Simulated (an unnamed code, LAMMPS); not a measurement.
## Glassy B2O3 (85 atoms): cost and accuracy of settings

Aim: see how far forces, energy, pressure and gap of glassy B2O3 (85 atoms) move when the settings change, and what each change costs. A setting counts as converged where the r.m.s. difference of forces stays under 1 % of the r.m.s. force.

Main program and level: unnamed code; Kohn-Sham DFT, PBE, PAW (set soft_2), plane waves.

**What experiment says.** In-situ synchrotron X-ray diffraction of B2O3 glass under compression gave the average B-O distance from the total correlation function, which stays virtually unchanged from ambient pressure up to 5 GPa (“Nature of Structural Transformations in the B2O3 Glass under High   Pressure”, 2008, arxiv:0805.1828): nearest B–O distance 1.35 Å.

This is a report of a sequence of runs, with most program output left out.

## 1. The structure

The cell holds 85 atoms: 34 B and 51 O. Its edges and angles: a = 10.297 Å, b = 10.297 Å, c = 10.297 Å, α = 90.0°, β = 90.0°, γ = 90.0°. 85 atoms (34 B, 51 O) placed at random at 1.8 g/cm³, melted at 3000 K for 20 ps at fixed volume with the Buckingham and Coulomb pair potential of Guillot and Sator (Geochim. Cosmochim. Acta 71, 1249 (2007)) with the boron terms of Wang et al. (J. Non-Cryst. Solids 498, 294 (2018)). Quenched from 3000 K to 300 K at 10 K/ps and fixed volume, held 5 ps.

Before any run, some limits are plain. The quench rate of 10 K/ps far exceeds what a furnace or splat quench reaches, so expect more defects and frozen-in strain than in a real sample. The network of bonds at the start is that of the classical potential that made the cell, and needn't be the one that DFT or experiment would give. Only the Γ point is sampled in the main run, in a cell whose shortest periodic width is 10 Å.

## 2. How the cell was made

A classical potential supplies the starting structure, since it reaches far longer times than DFT.

This step: classical MD, Buckingham and Coulomb pair potential of Guillot and Sator (Geochim. Cosmochim. Acta 71, 1249 (2007)) with the boron terms of Wang et al. (J. Non-Cryst. Solids 498, 294 (2018)) (LAMMPS 22 Jul 2025 - Update 4).

in.lmp reads:

```
# melt-quench of B34O51
units metal
atom_style charge
boundary p p p
region box block 0 10.2971 0 10.2971 0 10.2971
create_box 2 box
mass 1 10.8100   # B
mass 2 15.9990   # O
create_atoms 1 random 34 137984 NULL overlap 1.5 maxtry 2000
create_atoms 2 random 51 137991 NULL overlap 1.5 maxtry 2000
pair_style buck/coul/long 9.0
pair_coeff * * 0.0 1.0 0.0
pair_coeff 1 2 206941.81 0.124 35.0018   # B-O
pair_coeff 2 2 9022.79 0.265 85.0921   # O-O
pair_coeff 1 1 484.40 0.35 0.0   # B-B
set type 1 charge 1.4175
set type 2 charge -0.945
kspace_style pppm 1.0e-4
neigh_modify delay 0 every 1 check yes
thermo_style custom step time temp pe press density
thermo_modify norm yes
timestep 0.001
thermo 100
min_style cg
minimize 1e-4 1e-4 200 2000
reset_timestep 0
velocity all create 3000 137985 mom yes dist gaussian
fix lim all nve/limit 0.05
fix lan all langevin 3000 3000 0.1 137986 zero yes
thermo 500
run 1000 post no
unfix lim
unfix lan
thermo 3333
fix md all nvt temp 3000 3000 0.1
run 20000 post no
unfix md
thermo 27000
fix md all nvt temp 3000 300 0.1
run 270000 post no
unfix md
thermo 2500
fix md all nvt temp 300 300 0.1
run 5000 post no
unfix md
write_dump all custom glass.dump id type xs ys zs modify sort id
```

Command:

```console
> lmp -in in.lmp -log none -nocite
```

## 3. Plane-wave single point

The first run fixes the reference, at a cutoff of 420 eV.

input.yaml reads:

```yaml
crystal:
  lattice:
    - [10.2971, 0.0, 0.0]
    - [0.0, 10.2971, 0.0]
    - [0.0, 0.0, 10.2971]
  atoms:
    - { symbol: B, position: [0.79601, 0.58666, 0.85421] }
    - { symbol: B, position: [0.26977, 0.79406, 0.38595] }
    - { symbol: B, position: [0.25168, 0.9168, 0.89472] }
    - { symbol: B, position: [0.03225, 0.86432, 0.76776] }
    - { symbol: B, position: [0.90635, 0.75321, 0.56053] }
    - { symbol: B, position: [0.42521, 0.9606, 0.51684] }
    - { symbol: B, position: [0.71257, 0.32957, 0.52085] }
    - { symbol: B, position: [0.07466, 0.39996, 0.19325] }
[... 73 atom lines left out ...]
    - { symbol: O, position: [0.92937, 0.93458, 0.31299] }
    - { symbol: O, position: [0.23326, 0.88219, 0.02652] }
    - { symbol: O, position: [0.60463, 0.89241, 0.7823] }
    - { symbol: O, position: [0.17807, 0.56705, 0.66201] }
kpoints:
  mp_grid: { grid: [1, 1, 1] }
hamiltonian:
  xc: pbe
scf:
  occupations: { method: fixed }
output:
  forces: true
  stress: true
  populations: true
  dos:
    method: { smearing: { sigma: 0.08 } }
    de: 0.1
    projected: { site_lists: { B: [B], O: [O] } }
  eigenvalues: true
  write_density: true
  write_potential: true
  volumetric_format: npy
```

Command:

```console
> dft run input.yaml --threads 4 --pin off --max-ram 8192MiB --backend cpu --events-out ev --progress --plain --runs-dir out
```

Elapsed: 13 s, on 4 threads of Arm Neoverse V1, shared host; peak memory 1.2 GiB; 48 s of CPU time.

The program notes that the exchange-correlation potential is rough where the density is thin.

Numbers from this run:

* free energy: -34301.4896 eV
* free energy per atom: -403.5469 eV/atom
* SCF cycles: 9
* pressure: -9.741 GPa
* r.m.s. force component: 0.8924 eV/Å
* longest force: 3.481 eV/Å
* Fermi energy: 0.6506 eV
* gap (highest filled to lowest empty level): 4.747 eV
* spilling of the projection: 0.009036

The r.m.s. force component of 0.89 eV/Å and the pressure of -9.7 GPa set the scale for the differences below.

## 4. Cutoff 250 eV

The basis is cut, and this run measures the price in accuracy. It goes from 420 to 250 eV.

input.yaml, the sections that differ from step 3:

```yaml
output:
  forces: true
  stress: true
  populations: true
  dos:
    method: { smearing: { sigma: 0.15 } }
    de: 0.1
    projected: { site_lists: { B: [B], O: [O] } }
  eigenvalues: true
basis:
  ecutwfc: "250 eV"
# crystal, kpoints, hamiltonian, scf: as in step 3
```

Elapsed: 6.7 s, on 4 threads; peak memory 0.7 GiB; 25 s of CPU time.

The program notes that the cutoff lies under the one recommended for these potentials.

Forces differ from the reference by 164 meV/Å r.m.s., 18 % of their size, far over a tolerance of 1 %; the energy by +1230 meV/atom, the pressure by +4.5 GPa and the gap by -0.055 eV. The setting is coarser than the default on purpose.

## 5. Dispersion D3(BJ)

Semilocal functionals miss long-range dispersion, so a term for it is added. Such a term doesn't depend on the density, so the levels stay.

This step: Kohn-Sham DFT, PBE+D3(BJ), PAW (set soft_2), plane waves (unnamed code).

input.yaml: that of step 4 with these lines changed.

```diff
@@ -11,2 +11,3 @@
   xc: pbe
+  dispersion: d3bj
 scf:
@@ -22,3 +23 @@
   eigenvalues: true
-basis:
-  ecutwfc: "250 eV"
```

Run time: 12 s. Hardware: 4 threads; peak memory 1.2 GiB; 45 s of CPU time.

Forces differ from the reference by 6.9 meV/Å r.m.s., 0.77 % of their size; the pressure by -1.0 GPa.

## 6. Support functions low

The cell is solved in localised support functions.

This step: Kohn-Sham DFT, PBE, PAW (set soft_2), localised support functions (low) (unnamed code).

input.yaml, the sections that differ from step 5:

```yaml
hamiltonian:
  xc: pbe
scf:
  occupations: { method: fixed }
  eigensolver: { kind: { support_functions: { accuracy: low } } }
  max_iter: 150
output:
  forces: true
  stress: true
  populations: true
  dos:
    method: { smearing: { sigma: 0.1 } }
    de: 0.1
    projected: { site_lists: { B: [B], O: [O] } }
  eigenvalues: true
# crystal, kpoints: as in step 5
```

The job ended after 1.8 min (4 threads; peak memory 2.6 GiB).

The program notes that the band table was not solved further than the SCF left it and it switched symmetry off.

Keys that differ from the reference: support_functions.accuracy = "low" and scf.max_iter = 150.

Forces differ from the reference by 0.69 meV/Å r.m.s., 0.078 % of their size, well within a tolerance of 1 %; the energy by -5.3 meV/atom. It took 1.8 min and 12 cycles; the reference's time can't be set against it, since the two runs asked for unlike analyses.

## 7. K-mesh 2×2×2

Large cells are often run on few k-points; this run checks whether the reference had enough.

This step: Kohn-Sham DFT, PBE, PAW (set soft_2), plane waves (unnamed code).

input.yaml, the sections that differ from step 6:

```yaml
kpoints:
  mp_grid: { grid: [2, 2, 2] }
scf:
  occupations: { method: fixed }
# crystal, hamiltonian, output: as in step 6
```

Wall time 1.8 min (4 threads); peak memory 6.2 GiB; 7.1 min of CPU time.

Forces differ from the reference by 3.0 meV/Å r.m.s., 0.34 % of their size, within a tolerance of 1 %; the energy by -0.23 meV/atom and the gap by -0.027 eV. It took 1.8 min and 9 cycles; the reference's time can't be set against it, since the two runs asked for unlike analyses.

## 8. Functional revPBE

This functional strengthens the gradient correction of exchange, which tends to weaken binding against PBE.

This step: Kohn-Sham DFT, revPBE, PAW (set soft_2), plane waves (unnamed code).

input.yaml: that of step 7 with these lines changed.

```diff
@@ -8,5 +8,5 @@
 kpoints:
-  mp_grid: { grid: [2, 2, 2] }
+  mp_grid: { grid: [1, 1, 1] }
 hamiltonian:
-  xc: pbe
+  xc: revpbe
 scf:
```

Elapsed: 12 s, on 4 threads; peak memory 1.2 GiB; 48 s of CPU time.

Forces differ from the reference by 44 meV/Å r.m.s., 5.0 % of their size; the pressure by +2.1 GPa and the gap by +0.080 eV.

## 9. Functional BLYP

BLYP pairs Becke exchange with LYP correlation, a common choice for molecules and liquids; it tends to underbind solids.

This step: Kohn-Sham DFT, BLYP, PAW (set soft_2), plane waves (unnamed code).

input.yaml: that of step 8 with these lines changed.

```diff
@@ -10,3 +10,3 @@
 hamiltonian:
-  xc: revpbe
+  xc: blyp
 scf:
@@ -18,3 +18,3 @@
   dos:
-    method: { smearing: { sigma: 0.1 } }
+    method: { smearing: { sigma: 0.08 } }
     de: 0.1
```

It took 12 s on 4 threads; peak memory 1.2 GiB; 46 s of CPU time.

Forces differ from the reference by 25 meV/Å r.m.s., 2.8 % of their size; the pressure by +1.3 GPa and the gap by +0.060 eV.

## 10. Cutoff 500 eV

A higher cutoff tests whether the basis of the reference is converged. It goes from 420 to 500 eV.

This step: Kohn-Sham DFT, PBE, PAW (set soft_2), plane waves (unnamed code).

input.yaml: that of step 9 with these lines changed.

```diff
@@ -10,3 +10,3 @@
 hamiltonian:
-  xc: blyp
+  xc: pbe
 scf:
@@ -22 +22,3 @@
   eigenvalues: true
+basis:
+  ecutwfc: "500 eV"
```

The job ended after 14 s (4 threads; peak memory 1.5 GiB).

Forces differ from the reference by 0.69 meV/Å r.m.s., 0.078 % of their size, well within a tolerance of 1 %; the energy by -3.7 meV/atom and the pressure by +0.025 GPa.

## 11. Charge -1 (smearing 0.025 eV, spin polarised)

One electron is added with the atoms held, which probes the frontier levels; spin is allowed. Besides, the occupations change to fermi-dirac smearing of 0.025 eV.

input.yaml, the sections that differ from step 10:

```yaml
total_charge: -1
scf:
  occupations: { method: fermi_dirac, width: 0.025 }
  lower_state_search: "off"
output:
  forces: true
  stress: true
  populations: true
  dos:
    method: { smearing: { sigma: 0.1 } }
    de: 0.1
    projected: { site_lists: { B: [B], O: [O] } }
  eigenvalues: true
  write_density: true
  write_potential: true
  volumetric_format: npy
magnetization:
  spin_polarized: true
# crystal, kpoints, hamiltonian: as in step 10
# basis: removed
```

Run time: 32 s. Hardware: 4 threads; peak memory 1.9 GiB; 2.1 min of CPU time.

The program notes that spin was on with no starting moments.

Keys that differ from the reference: magnetization.spin_polarized = true, scf.lower_state_search = "off", scf.occupations.method = "fermi_dirac", scf.occupations.width = 0.025 and total_charge = -1.

Forces differ from the reference by 195 meV/Å r.m.s., 22 % of their size. It took 2.6 times the reference's time (shared host, so rough). The charged cell sits on a uniform background, and 3 levels, counted over both spins, are partly filled, with a moment of 0.96 μB; smearing, self-interaction or a start without moments can each leave the charge so.

The run gave:

```yaml
free_energy: -34296.0548 eV
free_energy_per_atom: -403.4830 eV/atom
scf_cycles: 17
pressure: -9.419 GPa
r_m_s_force_component: 0.8466 eV/Å
longest_force: 3.356 eV/Å
fermi_energy: 5.523 eV
levels_partly_filled_by_over_2_per_cent: 3
total_moment: 0.9594 μB
absolute_moment: 1.121 μB
spilling_of_the_projection: 0.009091
```

Length of the force by element:

| element | coordination | atoms | mean length of the force (eV/Å) | spread | least | most |
| --- | --- | --- | --- | --- | --- | --- |
| B | all | 34 | 1.64 | 0.729 | 0.435 | 3.36 |
| O | all | 51 | 1.06 | 0.555 | 0.273 | 2.77 |

Löwdin charges by element (they lack the spilled electrons, 0.044 e an atom on average):

| element | coordination | atoms | mean charge (e) | spread | least | most |
| --- | --- | --- | --- | --- | --- | --- |
| B | all | 34 | 0.661 | 0.0232 | 0.612 | 0.699 |
| O | all | 51 | -0.388 | 0.0131 | -0.419 | -0.360 |

Density of states as counts of states in windows of 1 eV (from the Fermi level), total and the larger projections:

| from (eV) | to (eV) | total up | total down | O p | B p | B s |
| --- | --- | --- | --- | --- | --- | --- |
| -14 | -13 | 9.9 | 9.9 | 13.9 | 2.3 | 3.1 |
| -13 | -12 | 14.0 | 13.9 | 19.2 | 6.3 | 1.9 |
| -12 | -11 | 17.8 | 18.0 | 24.3 | 10.6 | 0.4 |
| -11 | -10 | 0.9 | 0.6 | 1.0 | 0.5 | 0.0 |
| -10 | -9 | 8.7 | 8.7 | 11.8 | 4.9 | 0.0 |
| -9 | -8 | 16.4 | 16.4 | 24.4 | 7.2 | 0.1 |
| -8 | -7 | 21.6 | 21.5 | 37.0 | 4.4 | 0.1 |
| -7 | -6 | 31.1 | 31.2 | 58.9 | 1.9 | 0.1 |
| -6 | -5 | 21.0 | 21.1 | 40.7 | 0.7 | 0.0 |
| -5 | -4 | 2.5 | 2.5 | 4.9 | 0.1 | 0.0 |
| -4 | -1 | 0.0 | 0.0 | 0.0 | 0.0 | 0.0 |
| -1 | 0 | 0.7 | 0.0 | 0.1 | 0.4 | 0.1 |
| 0 | 1 | 9.9 | 9.6 | 2.8 | 13.6 | 1.6 |
| 1 | 2 | 11.1 | 11.5 | 4.1 | 14.5 | 1.5 |
| 2 | 3 | 13.9 | 13.7 | 4.9 | 14.3 | 3.3 |
| 3 | 4 | 11.4 | 11.9 | 3.1 | 8.9 | 4.3 |
| 4 | 5 | 9.2 | 9.2 | 1.4 | 4.5 | 4.5 |

Between -26 and -14 eV lie 120 more states.

The levels nearest the highest filled one (over half full), pooled over k-points and spins:

| level less the highest filled one (eV) | occupation |
| --- | --- |
| -4.97 | 1 |
| -4.83 | 1 |
| -4.82 | 1 |
| -4.80 | 1 |
| -4.80 | 1 |
| 0 | 0.933 |
| 0.142 | 0.046 |
| 0.163 | 0.02 |
| 0.261 | 0 |
| 0.312 | 0 |
| 0.374 | 0 |
| 0.391 | 0 |

Spin density in the ac plane at fractional y = 0.083, with atoms of B and O within 0.2 Å of it.

Values in units of 1e-2 e/Å³, 13 rows by 16 columns, each cell a mean:
```
 0.0  0.0  0.0  0.0  0.0  0.2  0.6  0.3  0.3  0.0  0.0  0.0  0.1  0.0  0.0  0.0
 0.0  0.0  0.0  0.0 -0.1  0.1  1.2  2.6  1.7  0.1  0.0  0.0  0.0  0.0  0.0  0.0
 0.0  0.0  0.0  0.0  0.0  0.0  0.1  0.5  0.3  0.0  0.1  0.0  0.0  0.0  0.0  0.0
 0.0  0.0  0.0  0.0  0.0  0.0  0.0  0.0  0.0  0.4  0.4  0.0  0.1  0.1  0.3  0.1
 0.0  0.0  0.0  0.0  0.0  0.0  0.0  0.0  0.1  0.3  0.2 -0.2  0.0  0.2  0.9  0.3
 0.0  0.0  0.1  0.2  0.0  0.0  0.0  0.0  0.0  0.0  0.0  0.0  0.0  0.0  0.1  0.0
 0.0  0.0  0.2  0.3  0.0  0.0  0.0  0.0  0.0  0.0  0.0  0.0  0.0  0.1  0.4  0.1
 0.0  0.0  0.0  0.0  0.0  0.0  0.0  0.0  0.0  0.0  0.0  0.0  0.0  0.0  0.0  0.0
 0.0  0.0  0.0  0.0  0.0  0.0  0.0  0.0  0.0  0.0  0.0  0.0  0.1  0.0  0.0  0.0
 0.0  0.0  0.0  0.1  0.0  0.0  0.0  0.0  0.0  0.0  0.0  0.0  0.0  0.0  0.0  0.0
 0.0  0.0  0.0 -0.1  0.0  0.0  0.0  0.2  0.1  0.1  0.0  0.0  0.0  0.0  0.0  0.0
 0.0  0.0  0.0  0.0  0.0  0.0  0.0  0.1  0.4  0.5  0.1  0.0  0.0  0.0  0.0  0.0
 0.0  0.0  0.0  0.0  0.0  0.0  0.0  0.0  0.3  0.2  0.0  0.0  0.1  0.0  0.0  0.0
```
Columns run along a (10.3 Å), rows up along c (10.3 Å). Atoms in or near the plane, at fractional coordinates: B at (0.87, 0.64), B at (0.52, 0.14), B at (0.44, 0.89), O at (0.82, 0.98), O at (0.35, 0.54), O at (0.77, 0.31), O at (0.90, 0.50).

Valence density in the ac plane at fractional y = 0.083, with atoms of B and O within 0.2 Å of it. It is the smooth field of the valence electrons, not physical close to the nuclei.

Ten steps, logarithmic in the rise over the least value, from '_' (0.0 e/Å³) to '@' (6.6 e/Å³), each cell a mean:
```
________________....::--++####**--..____..==##@@@@%%++::__
______________..::--====++++++==::..____..--++####**--..__
______________::==++****++====--::..______..::--==--..____
______________::==++**++++==++==--..______..........______
..____________..::====----======--::............____......
::..____________........::--------::..::::----::....::----
--::..____________________..::::::..::--++####++==--======
--............____......____........::==##@@%%##++==++++==
::..__..::::::::::--==--::..____....::--**%%%%**++======--
..____..::::----++##%%**==............::--++++==++++++==::
..____..::----++##@@@@%%++::........____..::::--**%%%%**==
::____..::--==++**%%@@##++::..______________..--##@@@@%%++
::____..::--======++++==--..________________..--**%%@@##==
..____::--====--::::::....______________..::::--++****++--
____..::==++++==::..__________________..--==++**++====--..
____..::--====--..__________________..::++##@@%%**==--::..
____..::------::..____________........--++%%@@@@**==::..__
__..::==++++==::..________..::::::::::::==**%%##==::..____
__..--++##%%**==::______..::--====--::..::--==--::..______
__..--**%%@@##==::______::--==++++==::..........__________
____::==**##++--..____..::========--::..__________________
____..::------..______::==++****==::..______..::::....____
________....________..--++%%%%##++::..____::--++++==::..__
____________________..--**@@@@%%++::____..--**%%@@##==::__
```
Columns run along a (10.3 Å), rows up along c (10.3 Å). Atoms in or near the plane, at fractional coordinates: B at (0.87, 0.64), B at (0.52, 0.14), B at (0.44, 0.89), O at (0.82, 0.98), O at (0.35, 0.54), O at (0.77, 0.31), O at (0.90, 0.50).

## 12. What each setting buys

Differences are against the plane-wave reference (Kohn-Sham DFT, PBE, PAW (set soft_2), plane waves), whose r.m.s. force component is 0.892 eV/Å. Energies are set beside the reference only for runs with its functional, potentials and electron count. The program adds a Pulay correction for the finite basis to its stress, so pressure follows the cutoff otherwise than in a code without one. Times are for 4 threads of Arm Neoverse V1, shared host. The reference's time includes grids, which some other runs skip.

| run | Δ force, r.m.s. (meV/Å) | share of r.m.s. force (%) | Δ energy (meV/atom) | Δ pressure (GPa) | Δ gap (eV) | cycles | time | host memory (GiB) |
| --- | --- | --- | --- | --- | --- | --- | --- | --- |
| reference | - | - | - | - | - | 9 | 13 s | 1.2 |
| cutoff 250 eV | 164 | 18.4 | 1230 | 4.47 | -0.0549 | 10 | 6.7 s | 0.70 |
| dispersion D3(BJ) | 6.85 | 0.768 | - | -1.03 | 0 | 9 | 12 s | 1.2 |
| support functions low | 0.693 | 0.0777 | -5.30 | 0.0177 | 2.0e-4 | 12 | 1.8 min | 2.6 |
| k-mesh 2×2×2 | 3.03 | 0.340 | -0.225 | 0.0022 | -0.0274 | 9 | 1.8 min | 6.2 |
| functional revPBE | 44.5 | 4.98 | - | 2.10 | 0.0804 | 9 | 12 s | 1.2 |
| functional BLYP | 25.2 | 2.82 | - | 1.29 | 0.0602 | 9 | 12 s | 1.2 |
| cutoff 500 eV | 0.693 | 0.0776 | -3.74 | 0.0245 | 4.0e-4 | 9 | 14 s | 1.5 |
| charge -1 (smearing 0.025 eV, spin polarised) | 195 | 21.9 | - | - | - | 17 | 32 s | 1.9 |

(Part 1 of 2 ends here.)

[Logs are printed without paths, hosts, clocks, repeated set-up lines and the standing remarks that a program may print on its own settings, such as how far it seeks lower states.]

[Hosts, paths, dates, database ids (printed as entryN), source tags and the programs' standing remarks are cut or masked in the printed files.]
